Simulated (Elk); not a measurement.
**Magnetic state of TiClO from several starts**

A self-consistent run ends on one state, which hangs on the start. Several orders of TiClO are started in Elk and their energies compared.

Program: Elk 11.2.3 (patched build). Level of theory: PBE with U = 3.00 eV on Ti d; all-electron APW+lo, Dirac cores, scalar-relativistic bands. Results are calculated unless marked as measured.

Most raw output is cut from this account.

The database entry behind the starting cell differs from later determinations by our own check (old inner coordinates), so it need not match the best structure at ambient conditions.

## Step 1: The structure

Symmetry: Pmmn, No. 59, orthorhombic system. Conventional cell: a = 3.380 Å, b = 3.790 Å, c = 8.030 Å, α = 90.00°, β = 90.00°, γ = 90.00°. Nearest to Ti lie 4 O at 1.95 to 2.26 Å and 2 Cl at 2.32 Å. Nearest to Cl lie 2 Ti at 2.32 Å. O has 4 Ti at 1.95 to 2.26 Å nearest. Farther neighbours and most contacts between anions are not listed.

## Step 2: Run 1 (ferro ++)

The parallel start comes first: it fits the smallest cell, keeps the most symmetry and shows whether parallel moments form. A Hubbard U of customary size acts on the open shell; it was not fitted to this crystal.

Moments are seeded by fields in the spheres (the last three columns under atoms), set against the wanted direction and reduced each loop.

elk.in reads:

```
tasks
  0

xctype
  20

rgkmax
  7.0

nempty
  8

swidth
  0.001837

reducebf
  0.6

epsengy
  1e-05

maxscl
  100

lmaxi
  3

lmaxo
  10

lmaxapw
  10

spinpol
  .true.

sppath
  './'

avec
  6.38727430124 0.00000000000 0.00000000000
  0.00000000000 7.16206201233 0.00000000000
  0.00000000000 0.00000000000 15.17450078074

atoms
  3
  'Ti.in'
  2
  0.0000000000 0.5000000000 0.1220000000   0.000000 0.000000 -0.100000
  0.5000000000 0.0000000000 0.8780000000   0.000000 0.000000 -0.100000
  'Cl.in'
  2
  0.5000000000 0.5000000000 0.3200000000   0.000000 0.000000 0.000000
  0.0000000000 0.0000000000 0.6800000000   0.000000 0.000000 0.000000
  'O.in'
  2
  0.5000000000 0.5000000000 0.9350000000   0.000000 0.000000 0.000000
  0.0000000000 0.0000000000 0.0650000000   0.000000 0.000000 0.000000

ngridk
  8 6 4

dft+u
  1 1
  1 2 0.110248 0.000000
```

Command:

```console
> OMP_NUM_THREADS=4 elk
```

Elapsed: 23 min, on 4 threads of Arm Neoverse V1, shared host; peak memory 0.72 GiB; 89 min of CPU time.

Spin moment in the muffin-tin sphere by atom:

| atom | spin moment in the muffin-tin sphere (μB) |
| --- | --- |
| Ti1 | 0.819 |
| Ti2 | 0.819 |
| Cl3 | 0.014 |
| Cl4 | 0.014 |
| O5 | -0.013 |
| O6 | -0.013 |

Read from the output:

- density of states at the Fermi level: 1.14e-4 states/eV/cell
- moment between the spheres: 0.3594 μB
- magnetization: 2.000 μB
- final state: ferromagnetic

After 23 cycles the largest moment stands at 0.819 μB.

## Step 3: Order 2, typed as antiferro +-

Reversing part of the moments tests the sign of the couplings between them.

Changes to elk.in since step 2:

```diff
@@ -49,3 +49,3 @@
   0.0000000000 0.5000000000 0.1220000000   0.000000 0.000000 -0.100000
-  0.5000000000 0.0000000000 0.8780000000   0.000000 0.000000 -0.100000
+  0.5000000000 0.0000000000 0.8780000000   0.000000 0.000000 0.100000
   'Cl.in'
```

Command:

```console
> OMP_NUM_THREADS=4 elk
```

Run time: 23 min. Hardware: 4 threads; peak memory 0.73 GiB; 1.5 h of CPU time.

Spin moment in the muffin-tin sphere by atom:

```csv
atom,spin moment in the muffin-tin sphere (μB)
Ti1,0.813
Ti2,-0.813
Cl3,0.014
Cl4,-0.014
O5,0.029
O6,-0.029
```

Numbers from this step:

```yaml
density_of_states_at_the_fermi_level: 2.81e-5 states/eV/cell
moment_between_the_spheres: 0 μB
magnetization: 0 μB
final_state: antiferromagnetic
```

It lies 0.989 meV a seeded atom under the first start, and its largest moment is 0.813 μB against 0.819 μB.

## Step 4: Run 3 (no spin polarisation)

This run holds no moments, which gives a state to set the others against.

Changes to elk.in since step 3:

```diff
@@ -14,5 +14,2 @@
   0.001837
-
-reducebf
-  0.6
 
@@ -33,5 +30,2 @@
 
-spinpol
-  .true.
-
 sppath
@@ -48,4 +42,4 @@
   2
-  0.0000000000 0.5000000000 0.1220000000   0.000000 0.000000 -0.100000
-  0.5000000000 0.0000000000 0.8780000000   0.000000 0.000000 0.100000
+  0.0000000000 0.5000000000 0.1220000000   0.000000 0.000000 0.000000
+  0.5000000000 0.0000000000 0.8780000000   0.000000 0.000000 0.000000
   'Cl.in'
```

Command:

```console
> OMP_NUM_THREADS=4 elk
```

It took 5.6 min on 4 threads; peak memory 0.57 GiB; 22 min of CPU time.

Read from the output:

| Quantity | Value |
| --- | --- |
| density of states at the Fermi level | 4.079 states/eV/cell |
| final state | non-magnetic (no spin polarisation) |

It lies 486 meV a seeded atom over the first start.

## Step 5: Ranking

These are free energies at a smearing of 0.05 eV, so its entropy term is in the differences. They are divided by the number of seeded atoms, so that cells of unlike size compare.

Orders:

```
               start        final state  typed order kept  energy over the lowest (meV a seeded atom)  largest sphere moment (μB)  net moment (μB a primitive cell)  DOS at the Fermi level (states/eV a primitive cell)  mesh matched  CPU time (s)
            ferro ++      ferromagnetic               yes                                       0.989                      0.8191                                 2                                              1.14e-4           yes          5335
        antiferro +-  antiferromagnetic               yes                                           0                      0.8134                                 0                                                    0           yes          5442
no spin polarisation       non-magnetic                 -                                       486.5                           0                                 0                                                4.079           yes          1338
```

## Step 6: What came out

* lowest state found: antiferromagnetic (typed antiferro +-)
* largest site moment: 0.813 μB
* next state: ferromagnetic, 0.989 meV a seeded atom higher
* run without spin seeds, over the lowest: 487 meV a seeded atom

The lowest state found is antiferromagnetic, reached from the start antiferro +-, with moments up to 0.813 μB. The two lowest states lie so close that the mesh, the functional or spin–orbit coupling could swap them. Under a U a spinless open shell is left with part-filled orbitals, which the U penalises, so its energy is no clean measure of what the moments gain. Only 3 starts are shown; other collinear patterns, canted and longer-period orders are not. Under a U a part-filled d shell can order its orbitals; no such lower state was searched for, and the cell's symmetry can forbid it.

[Logs and program files are shortened in this print: banners, set-up blocks, solver, clock and traceback lines can be left out without a mark of their own.]

[Logs are printed without paths, hosts, clocks, repeated set-up lines and the standing remarks that a program may print on its own settings, such as how far it seeks lower states.]

[Hosts, paths, dates, database ids (printed as entryN), source tags and the programs' standing remarks are cut or masked in the printed files.]

[Where a cell is said to come from a database of computed structures, the database is the Materials Project.]
